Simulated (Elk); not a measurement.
# RbBr: convergence and level of theory in optics

Settings are changed, step by step, from a base run on RbBr. The cell comes from an older database entry, whose edges can differ from later determinations, mostly by under a per cent.

Method: DFT, PBE, all-electron APW+lo, Dirac cores, scalar-relativistic bands, independent-particle optical response without local fields, in Elk 11.2.3 (patched build).

This is a report of a sequence of runs, with most program output left out.

The database entry behind the starting cell differs from later determinations by our own check (about 0.5 % short), so it need not match the best structure at ambient conditions.

## 1. The starting structure

It takes space group Fm-3m (No. 225, cubic). Conventional cell: a = 6.854 Å, b = 6.854 Å, c = 6.854 Å, α = 90.00°, β = 90.00°, γ = 90.00°. Rb has 6 Br at 3.43 Å nearest. Nearest to Br lie 6 Rb at 3.43 Å. Farther neighbours and most contacts between anions are not listed.

## 2. Ground state

First the ground state: is it a metal or has it a gap?

This step: DFT, PBE, all-electron APW+lo, Dirac cores, scalar-relativistic bands, ground state (Elk 11.2.3 (patched build)).

Input file elk.in:

```
tasks
  0
  120

xctype
  20

nempty
  14

lorbcnd
  .true.

rgkmax
  7.0

swidth
  0.0018375

maxscl
  100

epsengy
  1e-05

sppath
  './'

avec
  0.000000000000 6.476091429093 6.476091429093
  6.476091429093 0.000000000000 6.476091429093
  6.476091429093 6.476091429093 0.000000000000

atoms
  2
  'Rb.in'
  1
  0.000000000000 0.000000000000 0.000000000000   0.000 0.000 0.000
  'Br.in'
  1
  0.500000000000 0.500000000000 0.500000000000   0.000 0.000 0.000

ngridk
  9 9 9
```

Launch:

```bash
OMP_NUM_THREADS=4 elk
```

It took 11 s on 4 threads of Arm Neoverse V1, shared host; peak memory 0.11 GiB.

Numbers from this step:

```
total energy           : -5588 Ha
Fermi energy           : 0.7081 eV
DOS at the Fermi level : 2.00e-9 states/eV/cell
gap on the k-mesh      : 4.382 eV
direct gap on the mesh : 4.382 eV
```

There is a gap, 4.38 eV on this mesh (points off the mesh can give less), so no carriers' term is needed.

## 3. Independent particles

With the density converged, the vertical transitions are summed over the zone.

This step: DFT, PBE, all-electron APW+lo, Dirac cores, scalar-relativistic bands, independent-particle optical response without local fields (Elk 11.2.3 (patched build)).

elk.in, as its differences from that of step 2:

```diff
@@ -1,4 +1,6 @@
 tasks
-  0
-  120
+  121
+
+optcomp
+  1 1
 
@@ -17,9 +19,7 @@
 swidth
-  0.0018375
+  0.0055124
 
-maxscl
-  100
-
-epsengy
-  1e-05
+wplot
+  400 100 0
+  0.0 0.80849
```

Launch:

```bash
OMP_NUM_THREADS=4 elk
```

It took 1.3 s on 4 threads; peak memory 0.04 GiB.

This step gave:

| Quantity | Value |
| --- | --- |
| electronic dielectric constant ε∞, mean over x, y and z (by symmetry where fewer were run) | 2.772 |
| main peak of Im epsilon, first axis | 7.199 eV |

The Im ε, E ∥ x has structure finer than the step of the table below, so its rows give means over 0.5 eV, whole bins alone (the curve runs from 0 to 21.9 eV). Peaks (eV: height): 7.21: 4.06, 9.30: 3.99, 14.80: 2.13, 17.49: 1.95, 19.80: 1.58.

Values under the direct gap are tails of Lorentzian lines. Im ε, E ∥ x against photon energy; means over each step:

```csv
photon energy (eV),"Im ε, E ∥ x"
0.5,0.00376
1.0,0.00776
1.5,0.0123
2.0,0.0178
2.5,0.0250
3.0,0.0353
3.5,0.0526
4.0,0.0962
4.5,0.323
5.0,0.612
5.5,0.990
6.0,1.76
6.5,2.52
7.0,3.54
7.5,2.98
8.0,1.95
8.5,2.23
9.0,3.62
9.5,3.53
10.0,2.64
10.5,1.57
11.0,1.05
11.5,0.883
12.0,0.921
12.5,0.887
13.0,0.764
13.5,0.630
14.0,1.09
14.5,1.97
15.0,1.88
15.5,1.68
16.0,1.34
16.5,1.01
17.0,1.38
17.5,1.87
18.0,1.82
18.5,1.24
19.0,0.934
19.5,1.21
20.0,1.28
20.5,0.746
21.0,0.789
21.5,0.463
```

## 4. RPA with local fields

Local fields let the induced charge screen the field inside the cell, which as a rule lowers ε, most along directions where the density is uneven.

This step: DFT, PBE, all-electron APW+lo, Dirac cores, scalar-relativistic bands, RPA, optical limit (Elk 11.2.3 (patched build)).

elk.in, as its differences from that of step 3:

```diff
@@ -1,3 +1,9 @@
 tasks
-  121
+  320
+
+fxctype
+  1
+
+gmaxrf
+  2.2
```

Launch:

```bash
OMP_NUM_THREADS=4 elk
```

Elapsed: 13 min, on 4 threads; peak memory 0.38 GiB.

Read-outs, printed or worked out from the files:

- electronic dielectric constant ε∞, mean over x, y and z (by symmetry where fewer were run): 2.326
- main peak of Im epsilon, first axis: 7.274 eV

The runs together. The Im ε by photon energy; read off at these points:

```csv
photon energy (eV),base run,RPA with local fields
0.00,0,-
0.50,0.00375,0.00261
1.00,0.00774,0.00539
1.50,0.0123,0.00854
2.00,0.0177,0.0124
2.50,0.0249,0.0174
3.00,0.0350,0.0246
3.50,0.0518,0.0368
4.00,0.0903,0.0664
4.50,0.269,0.211
5.00,0.516,0.404
5.50,1.03,0.789
6.00,1.93,1.21
6.50,2.43,1.42
7.00,3.32,2.02
7.21,4.04,2.70
7.26,3.91,2.83
7.50,2.73,2.08
8.00,1.81,1.28
8.50,2.17,1.14
9.00,3.76,1.81
9.30,3.99,2.22
9.50,3.39,2.35
10.00,2.54,2.59
10.50,1.54,2.06
11.00,1.04,1.41
11.50,0.869,1.02
12.00,0.938,0.896
12.50,0.872,0.681
13.00,0.764,0.678
13.50,0.630,0.423
14.00,0.985,0.398
14.50,1.96,0.702
14.80,2.12,0.776
15.00,1.85,0.991
15.50,1.81,1.12
16.00,1.41,1.30
16.50,1.05,1.10
17.00,1.41,0.995
17.50,1.95,0.973
18.00,1.93,0.987
18.50,1.24,0.935
19.00,0.953,0.682
19.50,1.20,0.560
19.80,1.58,0.678
20.00,1.31,0.761
20.50,0.706,0.749
21.00,0.853,0.677
21.50,0.423,1.02
```

ε∞ goes from 2.77 to 2.33 and the main peak goes from 7.20 to 7.27 eV, at 66 times the base run's time with the bands' step included (this step alone took 13 min, against 1.3 s).

## 5. ALDA kernel

The adiabatic LDA kernel adds short-range exchange and correlation to the response; in crystals it binds no excitons.

This step: DFT, PBE, all-electron APW+lo, Dirac cores, scalar-relativistic bands, linear-response TDDFT with the ALDA kernel, optical limit (Elk 11.2.3 (patched build)).

elk.in, as its differences from that of step 4:

```diff
@@ -4,3 +4,3 @@
 fxctype
-  1
+  3
```

Launch:

```bash
OMP_NUM_THREADS=4 elk
```

Wall time 11 min (4 threads); peak memory 0.38 GiB.

This step gave:

| Property | Result |
| --- | --- |
| electronic dielectric constant ε∞, mean over x, y and z (by symmetry where fewer were run) | 2.479 |
| main peak of Im epsilon, first axis | 7.200 eV |

The Im ε has structure finer than the step of the table below, so its rows give means over 1 eV, whole bins alone (the curve runs from 0.0550 to 21.9 eV). Peaks (eV: height): RPA with local fields 7.3: 2.83, 10.0: 2.68, 16.1: 1.31, 21.5: 1.05; ALDA kernel 7.2: 3.21, 9.4: 2.92, 15.6: 1.49, 21.4: 1.12.

The runs together. Im ε against photon energy; means over each step:

```csv
photon energy (eV),RPA with local fields,ALDA kernel
1,0.00545,0.00663
2,0.0126,0.0154
3,0.0254,0.0316
4,0.0872,0.112
5,0.518,0.697
6,1.09,1.51
7,2.11,2.58
8,1.52,1.50
9,1.74,2.22
10,2.34,2.45
11,1.37,1.15
12,0.856,0.746
13,0.615,0.611
14,0.458,0.570
15,0.911,1.24
16,1.19,1.29
17,0.970,0.900
18,0.961,0.959
19,0.704,0.726
20,0.721,0.823
21,0.761,0.820
```

Against “RPA with local fields”: ε∞ goes from 2.33 to 2.48 and the main peak goes from 7.27 to 7.20 eV, at about the same cost with the bands' step included (this step alone took 11 min, against 13 min).

## 6. Cost and result

Times include the step that made the bands; memory is that of the last step alone.

Times are for 4 threads of Arm Neoverse V1, shared host. The series side by side:

```csv
no.,run,"electronic dielectric constant ε∞, mean over x, y and z (by symmetry where fewer were run)","main peak of Im epsilon, first axis (eV)",time,memory (GiB)
1,independent particles,2.772,7.199,12 s,0.04
2,RPA with local fields,2.326,7.274,13 min,0.38
3,ALDA kernel,2.479,7.200,11 min,0.38
```

## 7. Summary of results

```yaml
electronic_dielectric_constant_eps_infinity_mean_over_x_y_and_z_by_symmetry_where_fewer_were_run_independent_particles: 2.77
main_peak_of_im_epsilon_first_axis: 7.20 eV
```

ε∞ moves most in “RPA with local fields” (-16 %) and “ALDA kernel, local fields included” (-11 %). On the mesh the gap is 4.38 eV and the least direct gap 4.38 eV. Across the runs of step 6 the electronic dielectric constant ε∞, mean over x, y and z (by symmetry where fewer were run) runs from 2.33 (RPA with local fields) to 2.77 (independent particles), while the wall time spans a factor of 66. In the base spectrum excitons and phonon-assisted transitions are missing, and so are local fields; PBE gaps are as a rule too small, which pulls the onset down and ε∞ up. The sum runs over mesh points, so small or evenly spaced maxima can still be ripples of the mesh.

[Machine, clock and banner lines and Python warnings are left out of the logs.]

[Logs are printed without paths, hosts, clocks, repeated set-up lines and the standing remarks that a program may print on its own settings, such as how far it seeks lower states.]

[Hosts, paths, dates, database ids (printed as entryN), source tags and the programs' standing remarks are cut or masked in the printed files.]
